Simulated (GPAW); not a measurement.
# Near-edge structure at the Te K edge of YTe (Fm-3m), part 2 of 3

Aim: the near-edge shape at the Te K edge of YTe (Fm-3m), and what the core hole does to it.

GPAW 26.7.0; X-ray absorption from dipole matrix elements to empty bands, plane-wave PAW LDA.

So far. Step 2 (The field without a hole): The mesh shows no gap, so the system is treated as a metal and the core electron is put at the Fermi level (neutral cell). Step 3 (Spectrum without a core hole, Te atom 1): Main maxima below 26 eV (height): 7.4 eV (1.21) and 23.4 eV (1.08). A K edge sees empty p states on the absorber.

The database entry behind the starting cell differs from later determinations by our own check (0.1 to 0.3 % short, probably kX units), so it need not match the best structure at ambient conditions.

## Step 5: Spectrum with XCH, Te atom 1

The holes are 6.1 Å apart. In GPAW the data set carries the hole's charge, so charge=0 means a charged cell and charge=-1 a neutral one. The excited electron is kept in the cell, where it fills the lowest empty states and screens the hole. After the field has converged, empty bands are computed with the density fixed and the dipole matrix elements are summed.

File xas.py:

```python
import numpy as np
from ase import Atoms
from ase.parallel import parprint, paropen
from gpaw import GPAW, PW, FermiDirac, Mixer, MixerDif, setup_paths
from gpaw.test import gen
setup_paths.insert(0, '.')
gen('Te', name='fch1s', xcname='LDA', corehole=(1, 0, 1), write_xml=True)
from gpaw.mpi import world
world.barrier()

atoms = Atoms('Te4Y4',
    cell=[[0, -6.08, 0],
     [-6.08, 0, 0],
     [0, 0, -6.08]],
    scaled_positions=[[0, 0, 0],
     [0.5, 0, 0.5],
     [0, 0.5, 0.5],
     [0.5, 0.5, 0],
     [0.5, 0.5, 0.5],
     [0, 0.5, 0],
     [0.5, 0, 0],
     [0, 0, 0.5]],
    pbc=True)
atoms.calc = calc = GPAW(legacy_gpaw=True, mode=PW(430, force_complex_dtype=True), xc='LDA', setups={0: 'fch1s'},
    kpts={'size': (4, 4, 4), 'gamma': True}, occupations=FermiDirac(0.1),
    charge=-1, mixer=Mixer(0.1, 5, 50), maxiter=150,
    convergence={'density': 0.0001, 'eigenstates': 1e-6}, txt='scf.txt')
energy = atoms.get_potential_energy() + calc.get_reference_energy()
ef = calc.get_fermi_level()
out = dict(energy=energy, fermi=ef, forces=atoms.get_forces().tolist())
parprint(f'all-electron energy {energy:.4f} eV, Fermi level {ef:.4f} eV')
ev = np.array([[calc.get_eigenvalues(k, s) for k in range(len(calc.get_ibz_k_points()))] for s in range(calc.get_number_of_spins())])
out['homo'], out['lumo'], out['counts'] = ev[ev < ef].max(), ev[ev > ef].min(), sorted(set((ev < ef).sum((0, 2)).tolist()))
out['filled'] = (ev[:, 0] < ef).sum(1).tolist()

from ase.units import Ha
from gpaw.xas import dipole_matrix_elements
nb = int(calc.get_number_of_electrons() / 2) + 156
top, nb = nb, nb + 8 + nb // 12
nscf = calc.fixed_density(kpts={'size': (4, 4, 4), 'gamma': True}, nbands=nb,
    convergence={'bands': top, 'eigenstates': 5e-3}, maxiter=60, txt='nscf.txt')
cell = atoms.cell.array
ops = [cell.T @ U.T @ np.linalg.inv(cell.T) for U in nscf.wfs.kd.symmetry.op_scc]
E = np.arange(-6, 34, 0.1)
fwhm = np.interp(E, [4, 25], [9.89, 9.89])
Y, X, zero, highest = 0, 0, 1e9, 1e9
for spin in range(nscf.get_number_of_spins()):
    wfs = nscf.wfs
    mine = wfs.bd.get_slice()  # this rank's bands
    A = dipole_matrix_elements(wfs.setups[0])
    eps = np.zeros((wfs.kd.nibzkpts, nb))
    d = np.zeros((3, A.shape[1], wfs.kd.nibzkpts, nb), complex)
    for kpt in wfs.kpt_u:
        if kpt.s == spin and 0 in kpt.P_ani:
            eps[kpt.k, mine] = kpt.eps_n * Ha
            d[:, :, kpt.k, mine] = (kpt.weight * wfs.nspins / 2) ** 0.5 * np.inner(A, kpt.P_ani[0])
    world.sum(eps)
    world.sum(d)
    T = np.einsum('amkn,bmkn->abkn', d, d.conj()).real
    T = sum(np.einsum('ai,ijkn,bj->abkn', R, T, R) for R in ops) / len(ops)
    empty = eps > ef
    zero, highest = min(zero, eps[empty].min()), min(highest, eps[:, top - 1].min())
    lines = [(eps, T, empty)] if spin == 0 else lines + [(eps, T, empty)]
for eps, T, empty in lines:
    f = np.einsum('aakn->akn', T).reshape(3, -1)
    x = eps.ravel() - zero
    w = np.interp(x, E, fwhm) / 2.35482
    g = np.exp(-0.5 * ((E[:, None] - x) / w) ** 2) / (w * (2 * np.pi) ** 0.5)
    Y = Y + (f * empty.ravel()) @ g.T
    X = X + (f * ~empty.ravel()) @ g.T
out.update(E=E.round(2).tolist(), xas=Y.tolist(), xes=X.tolist(), zero=zero, valid=highest - zero, nk=len(eps), nb=nb)
for i in range(0, len(E), 10):
    parprint(f'{E[i]:7.2f}', *(f'{v:10.3e}' for v in Y[:, i]))
import json
with paropen('out.json', 'w') as f:
    json.dump(out, f)
```

Started as:

```console
OMP_NUM_THREADS=1 mpirun -n 4 gpaw python xas.py
```

Numbers of over 12 decimals in the logs are rounded to 6 here.

Log:

```text
Input parameters:
  charge: -1
  convergence: {density: 0.0001,
                eigenstates: 1e-06}
  kpts: {gamma: True,
         size: (4, 4, 4)}
  maxiter: 150
  mixer: {backend: pulay,
          beta: 0.1,
          method: separate,
          nmaxold: 5,
          weight: 50}
  mode: {ecut: 430.0,
         force_complex_dtype: True,
         name: pw}
  occupations: {fixmagmom: False,
                name: fermi-dirac,
                width: 0.1}
  setups: {0: fch1s}

Initialize ...

[... PAW data sets ...]

Reference energy: -1074616.360548  # eV

Spin-paired calculation

[... convergence settings ...]
Symmetries present (total): 48
  [... symmetry matrices ...]

64 k-points: 4 x 4 x 4 Monkhorst-Pack grid + [1/8,1/8,1/8]
10 k-points in the irreducible part of the Brillouin zone
       k-points in crystal coordinates                weights
   0:     0.00000000    0.00000000    0.00000000          1/64
   1:     0.25000000    0.00000000    0.00000000          6/64
   2:     0.25000000    0.25000000    0.00000000         12/64
   3:     0.25000000    0.25000000    0.25000000          8/64
   4:     0.50000000    0.00000000    0.00000000          3/64
   5:     0.50000000    0.25000000    0.00000000         12/64
   6:     0.50000000    0.25000000    0.25000000         12/64
   7:     0.50000000    0.50000000    0.00000000          3/64
   8:     0.50000000    0.50000000    0.25000000          6/64
   9:     0.50000000    0.50000000    0.50000000          1/64

Wave functions: Plane wave expansion
  Cutoff energy: 430.000 eV
  Number of coefficients (min, max): 4515, 4632
  Pulay-stress correction: 0.000000 eV/Ang^3 (de/decut=0.000000)
  Using FFTW library
  Wavefunction extrapolation:
    Improved wavefunction reuse through dual PAW basis

Occupation numbers: Fermi-Dirac:
  width: 0.1000  # eV

Eigensolver
   Davidson(niter=2)

Densities:
  Coarse grid: 30*30*30 grid
  Fine grid: 60*60*60 grid
  Total Charge: 0.000000

Density mixing:
  Method: separate
  Backend: pulay
  Linear mixing parameter: 0.1
  old densities: 5
  Width of damping distribution: 1.1
  Damping of long wavelength oscillations: 50

[... Hamiltonian set-up ...]
Number of atoms: 8
Number of atomic orbitals: 68
Number of bands in calculation: 46
Number of valence electrons: 69
Bands to converge: occupied

... initialized

Initializing position-dependent things.

Density initialized from atomic densities
Creating initial wave functions:
  46 bands from LCAO basis set

         Y      Te
       Te     Y

         Te     Y
       Y      Te

Atomic positions and initial magnetic moments

Positions:
   0 Te     0.000000    0.000000    0.000000    ( 0.0000,  0.0000,  0.0000)
   1 Te     0.000000   -3.040000   -3.040000    ( 0.0000,  0.0000,  0.0000)
   2 Te    -3.040000    0.000000   -3.040000    ( 0.0000,  0.0000,  0.0000)
   3 Te    -3.040000   -3.040000    0.000000    ( 0.0000,  0.0000,  0.0000)
   4 Y     -3.040000   -3.040000   -3.040000    ( 0.0000,  0.0000,  0.0000)
   5 Y     -3.040000    0.000000    0.000000    ( 0.0000,  0.0000,  0.0000)
   6 Y      0.000000   -3.040000    0.000000    ( 0.0000,  0.0000,  0.0000)
   7 Y      0.000000    0.000000   -3.040000    ( 0.0000,  0.0000,  0.0000)

Unit cell:
           periodic     x           y           z      points  spacing
  1. axis:    yes    0.000000   -6.080000    0.000000    30     0.2027
  2. axis:    yes   -6.080000    0.000000    0.000000    30     0.2027
  3. axis:    yes    0.000000    0.000000   -6.080000    30     0.2027

  Lengths:   6.080000   6.080000   6.080000
  Angles:   90.000000  90.000000  90.000000

Effective grid spacing dv^(1/3) = 0.2027

iter:   1   -57.554032
iter:   2   -56.641986   -1.10  -1.23
iter:   3   -56.114248   -0.97  -1.36
iter:   4   -56.028109   -1.93  -1.54
iter:   5   -56.019137   -1.65  -1.66
iter:   6   -56.043924c  -1.68  -2.13
iter:   7   -55.993317   -3.22  -1.96
iter:   8   -55.978985   -3.04  -2.31
iter:   9   -55.979608c  -3.99  -2.67
iter:  10   -55.978071c  -3.45  -2.89
iter:  11   -55.978190c  -4.44  -3.45
iter:  12   -55.978200c  -4.72  -3.44
iter:  13   -55.978182c  -5.21  -3.35
iter:  14   -55.978148c  -6.05c -3.60
iter:  15   -55.978346c  -4.85  -3.59
iter:  16   -55.978269c  -6.39c -3.64
iter:  17   -55.978181c  -5.94  -3.89
iter:  18   -55.978189c  -7.04c -4.57c

Converged after 18 iterations.

Dipole moment: (-0.000000, -0.000000, -0.000000) |e|*Ang

Energy contributions relative to reference atoms: (reference = -1074616.360548)

Kinetic:        +64.655103
Potential:      -59.653860
External:        +0.000000
XC:             -60.498979
Entropy (-ST):   -0.133057
Local:           -0.413924
SIC:             +0.000000
--------------------------
Free energy:    -56.044717
Extrapolated:   -55.978189

Showing only first 2 kpts
 Kpt  Band  Eigenvalues  Occupancy
  0    32      6.71208    2.00000
  0    33      6.71208    2.00000
  0    34      6.71208    2.00000
  0    35      8.40415    1.97969

  1    32      6.88490    2.00000
  1    33      7.69641    1.99998
  1    34      7.69641    1.99998
[...]
Fermi level: 8.86210

No gap
No difference between direct/indirect transitions

Forces in eV/Ang:
  0 Te   -0.00000   -0.00000    0.00000
  1 Te    0.00000    0.00000    0.00000
  2 Te    0.00000   -0.00000    0.00000
  3 Te    0.00000    0.00000    0.00000
  4 Y    -0.00000    0.00000    0.00000
  5 Y    -0.00000    0.00000    0.00000
  6 Y     0.00000    0.00000    0.00000
  7 Y     0.00000    0.00000    0.00000
Scalar-relativistic atomic LDA calculation for Te (Tellurium, Z=52)
Core hole in 1s state (1s occupation: 1.0)
750 radial gridpoints.
|------------------------------------------------|
|------------------------------------------------|
[... the atom generator's iteration count ...]

Energy contributions:
-------------------------
Kinetic:    +5831.321357
XC:          -153.513662
Potential: -11291.352197
-------------------------
Total:      -5613.544503

state      eigenvalue         ekin         rmax
-----------------------------------------------
1s^1.0 : -1185.210848  1493.397688        0.018
2s^2.0 :  -184.998891   318.100813        0.100
2p^6.0 :  -168.074627   302.795167        0.080
3s^2.0 :   -37.640471    92.789286        0.288
3p^6.0 :   -31.872313    86.742867        0.280
3d^10.0:   -22.685311    79.709545        0.231
4s^2.0 :    -6.878637    26.496093        0.685
4p^6.0 :    -5.026799    23.022209        0.715
4d^10.0:    -2.212504    16.857816        0.777
5s^2.0 :    -0.963070     4.683437        1.695
5p^4.0 :    -0.571806     3.187339        1.973
-----------------------------------------------
(units: Bohr and Hartree)

Generating PAW setup
Kinetic energy of the core from tauc = 5969.273166888061
Cutoffs:
rc(s)=2.230
rc(p)=2.260
rc(d)=2.340
rc(vbar)=2.160
rc(comp)=2.160
rc(nct)=2.340

Kinetic energy of the core states: 5809.205126
Charge: 1.0
Core electrons: 45.0
Valence electrons: 6.0
Pseudo-core charge: 1.309408
Shape function alpha=2.143
Pseudo-electron charge 8.249732
state    eigenvalue         norm
--------------------------------
5s(2) :    -0.963070     1.337789
*s    :     0.036930
5p(4) :    -0.571806     1.066187
*p    :     0.428194
*d    :     0.000000
--------------------------------

Diagonalizing with gridspacing h=0.050

state   all-electron     PAW
-------------------------------
5s:      -0.963070    -0.968339
5p:      -0.571806    -0.574561
*d:                   -0.150635
*f:                   -0.022715
-------------------------------
all-electron energy -1074672.3387 eV, Fermi level 8.8621 eV
[...]
31.00  1.148e-08  1.148e-08  1.148e-08
  32.00  1.103e-08  1.103e-08  1.103e-08
  33.00  1.049e-08  1.049e-08  1.049e-08
```

Run time: 36 s. Hardware: 4 MPI ranks of Intel Xeon 6975P-C (Granite Rapids), shared host; peak memory 0.31 GiB.

The Te K spectrum, Te atom 1, excited-electron core hole (neutral cell) (energy from the lowest empty level; intensity scaled to a mean of 1 over the first 20 eV):

| E (eV) | intensity |
| --- | --- |
| -2.0 | 0.37 |
| -1.5 | 0.43 |
| -1.0 | 0.49 |
| -0.5 | 0.55 |
| 0.0 | 0.62 |
| 0.5 | 0.69 |
| 1.0 | 0.75 |
| 1.5 | 0.82 |
| 2.0 | 0.88 |
| 2.5 | 0.94 |
| 3.0 | 0.99 |
| 3.5 | 1.04 |
| 4.0 | 1.08 |
| 4.5 | 1.12 |
| 5.0 | 1.14 |
| 5.5 | 1.16 |
| 6.0 | 1.17 |
| 6.5 | 1.17 |
| 7.0 | 1.16 |
| 7.5 | 1.15 |
| 8.0 | 1.13 |
| 8.5 | 1.11 |
| 9.0 | 1.09 |
| 9.5 | 1.06 |
| 10.0 | 1.04 |
| 10.5 | 1.01 |
| 11.0 | 0.99 |
| 11.5 | 0.97 |
| 12.0 | 0.95 |
| 12.5 | 0.94 |
| 13.0 | 0.93 |
| 13.5 | 0.92 |
| 14.0 | 0.92 |
| 14.5 | 0.92 |
| 15.0 | 0.93 |
| 15.5 | 0.93 |
| 16.0 | 0.94 |
| 16.5 | 0.96 |
| 17.0 | 0.97 |
| 17.5 | 0.99 |
| 18.0 | 1.00 |
| 18.5 | 1.02 |
| 19.0 | 1.03 |
| 19.5 | 1.05 |
| 20.0 | 1.06 |
| 20.5 | 1.07 |
| 21.0 | 1.08 |
| 21.5 | 1.09 |
| 22.0 | 1.10 |
| 22.5 | 1.10 |
| 23.0 | 1.10 |
| 23.5 | 1.09 |
| 24.0 | 1.09 |
| 24.5 | 1.08 |
| 25.0 | 1.07 |
| 25.5 | 1.06 |
| 26.0 | 1.04 |
| 26.5 | 1.03 |
| 27.0 | 1.02 |
| 27.5 | 1.01 |
| 28.0 | 0.99 |
| 28.5 | 0.98 |
| 29.0 | 0.97 |
| 29.5 | 0.95 |
| 30.0 | 0.94 |
| 30.5 | 0.92 |
| 31.0 | 0.91 |
| 31.5 | 0.89 |

Main maxima below 26 eV (height): 6.4 eV (1.17) and 22.6 eV (1.10). 

## Step 6: Spectrum with FCH, Te atom 1

The holes are 6.1 Å apart. In GPAW the data set carries the hole's charge, so charge=0 means a charged cell and charge=-1 a neutral one. The excited electron is left out and a uniform background balances the charge. After the field has converged, empty bands are computed with the density fixed and the dipole matrix elements are summed.

Changed against the first core-hole run: core hole to FCH.

Changes to xas.py since step 5:

```diff
@@ -25,3 +25,3 @@
     kpts={'size': (4, 4, 4), 'gamma': True}, occupations=FermiDirac(0.1),
-    charge=-1, mixer=Mixer(0.1, 5, 50), maxiter=150,
+    charge=0, mixer=Mixer(0.1, 5, 50), maxiter=150,
     convergence={'density': 0.0001, 'eigenstates': 1e-6}, txt='scf.txt')
```

Log:

```text
Input parameters:
  convergence: {density: 0.0001,
                eigenstates: 1e-06}
  kpts: {gamma: True,
         size: (4, 4, 4)}
  maxiter: 150
  mixer: {backend: pulay,
          beta: 0.1,
          method: separate,
          nmaxold: 5,
          weight: 50}
  mode: {ecut: 430.0,
         force_complex_dtype: True,
         name: pw}
  occupations: {fixmagmom: False,
                name: fermi-dirac,
[...]
*p    :     0.428194
*d    :     0.000000
--------------------------------

Diagonalizing with gridspacing h=0.050

state   all-electron     PAW
-------------------------------
5s:      -0.963070    -0.968339
5p:      -0.571806    -0.574561
*d:                   -0.150635
*f:                   -0.022715
-------------------------------
all-electron energy -1074681.0842 eV, Fermi level 8.5891 eV
[...]
32.00  1.105e-08  1.105e-08  1.105e-08
  33.00  1.050e-08  1.050e-08  1.050e-08
[key lines of the parts left out:]
Converged after 14 iterations.
Dipole moment: (-0.000000, -0.000000, -0.000000) |e|*Ang
Free energy:    -64.777846
Fermi level: 8.58908
```

Elapsed: 34 s, on 4 MPI ranks; peak memory 0.31 GiB; 2.2 min of CPU time.

| E (eV) | first run | this run |
| --- | --- | --- |
| -2.0 | 0.37 | 0.35 |
| -1.0 | 0.49 | 0.47 |
| 0.0 | 0.62 | 0.60 |
| 1.0 | 0.75 | 0.73 |
| 2.0 | 0.88 | 0.86 |
| 3.0 | 0.99 | 0.98 |
| 4.0 | 1.08 | 1.07 |
| 5.0 | 1.14 | 1.14 |
| 6.0 | 1.17 | 1.17 |
| 7.0 | 1.16 | 1.17 |
| 8.0 | 1.13 | 1.14 |
| 9.0 | 1.09 | 1.10 |
| 10.0 | 1.04 | 1.05 |
| 11.0 | 0.99 | 1.00 |
| 12.0 | 0.95 | 0.96 |
| 13.0 | 0.93 | 0.94 |
| 14.0 | 0.92 | 0.92 |
| 15.0 | 0.93 | 0.93 |
| 16.0 | 0.94 | 0.94 |
| 17.0 | 0.97 | 0.97 |
| 18.0 | 1.00 | 1.00 |
| 19.0 | 1.03 | 1.03 |
| 20.0 | 1.06 | 1.06 |
| 21.0 | 1.08 | 1.09 |
| 22.0 | 1.10 | 1.10 |
| 23.0 | 1.10 | 1.10 |
| 24.0 | 1.09 | 1.09 |
| 25.0 | 1.07 | 1.08 |
| 26.0 | 1.04 | 1.05 |
| 27.0 | 1.02 | 1.03 |
| 28.0 | 0.99 | 1.00 |
| 29.0 | 0.97 | 0.97 |
| 30.0 | 0.94 | 0.94 |
| 31.0 | 0.91 | 0.91 |

Against the first run the r.m.s. difference is 1 %. The highest intensity below 24 eV stays at 6.4 eV.

The photon energy of the zero moves by +0.02 eV.

## Step 7: Reference energy of the cell

The cell and mesh change for the next run, so it gets a reference energy of its own.

File scf.py:

```python
import numpy as np
from ase import Atoms
from ase.parallel import parprint, paropen
from gpaw import GPAW, PW, FermiDirac, Mixer, MixerDif, setup_paths
from gpaw.test import gen
setup_paths.insert(0, '.')
gen('Te', name='nch1s', xcname='LDA', corehole=(1, 0, 0), write_xml=True)
from gpaw.mpi import world
world.barrier()

atoms = Atoms('TeY',
    cell=[[0, 3.04, 3.04],
     [3.04, 0, 3.04],
     [3.04, 3.04, 0]],
    scaled_positions=[[0, 0, 0],
     [0.5, 0.5, 0.5]],
    pbc=True)
atoms.calc = calc = GPAW(legacy_gpaw=True, mode=PW(430, force_complex_dtype=True), xc='LDA', setups={0: 'nch1s'},
    kpts={'size': (7, 7, 7), 'gamma': True}, occupations=FermiDirac(0.1),
    charge=0, mixer=Mixer(0.1, 5, 50), maxiter=150,
    convergence={'density': 0.0001, 'eigenstates': 1e-6}, txt='scf.txt')
energy = atoms.get_potential_energy() + calc.get_reference_energy()
ef = calc.get_fermi_level()
out = dict(energy=energy, fermi=ef, forces=atoms.get_forces().tolist())
parprint(f'all-electron energy {energy:.4f} eV, Fermi level {ef:.4f} eV')
ev = np.array([[calc.get_eigenvalues(k, s) for k in range(len(calc.get_ibz_k_points()))] for s in range(calc.get_number_of_spins())])
out['homo'], out['lumo'], out['counts'] = ev[ev < ef].max(), ev[ev > ef].min(), sorted(set((ev < ef).sum((0, 2)).tolist()))
out['filled'] = (ev[:, 0] < ef).sum(1).tolist()
import json
with paropen('out.json', 'w') as f:
    json.dump(out, f)
```

Started as:

```console
OMP_NUM_THREADS=1 mpirun -n 4 gpaw python scf.py
```

Log:

```text
Input parameters:
  convergence: {density: 0.0001,
                eigenstates: 1e-06}
  kpts: {gamma: True,
         size: (7, 7, 7)}
  maxiter: 150
  mixer: {backend: pulay,
          beta: 0.1,
          method: separate,
          nmaxold: 5,
          weight: 50}
  mode: {ecut: 430.0,
         force_complex_dtype: True,
         name: pw}
  occupations: {fixmagmom: False,
                name: fermi-dirac,
[...]
5s(2) :    -0.563619     1.261507
*s    :     0.436381
5p(4) :    -0.224650     1.044190
*p    :     0.775350
*d    :     0.000000
--------------------------------

Diagonalizing with gridspacing h=0.050

state   all-electron     PAW
-------------------------------
5s:      -0.563619    -0.566817
5p:      -0.224650    -0.225887
*d:                    0.033165
*f:                    0.071329
-------------------------------
all-electron energy -276637.3217 eV, Fermi level 8.6354 eV
[key lines of the parts left out:]
Converged after 12 iterations.
Dipole moment: (0.000000, 0.000000, 0.000000) |e|*Ang
Free energy:    -11.958120
Fermi level: 8.63538
```

Run time: 3.6 s. Hardware: 4 MPI ranks; peak memory 0.18 GiB; 14 s of CPU time.

[end of part 2 of 3]

[Banner, clock and machine lines of the logs are left out without a mark of their own.]

[Logs are printed without paths, hosts, clocks, repeated set-up lines and the standing remarks that a program may print on its own settings, such as how far it seeks lower states.]

[Hosts, paths, dates, database ids (printed as entryN), source tags and the programs' standing remarks are cut or masked in the printed files.]

[Lists of maxima count a maximum above −3 eV only where it reaches 4 % of the highest in the window and stands out from its surroundings by 2 % of it (1.5 % where it reaches 55 %); shoulders and weaker maxima are passed over, and of the rest the first, up to two pre-edge ones and the few strongest are named.]
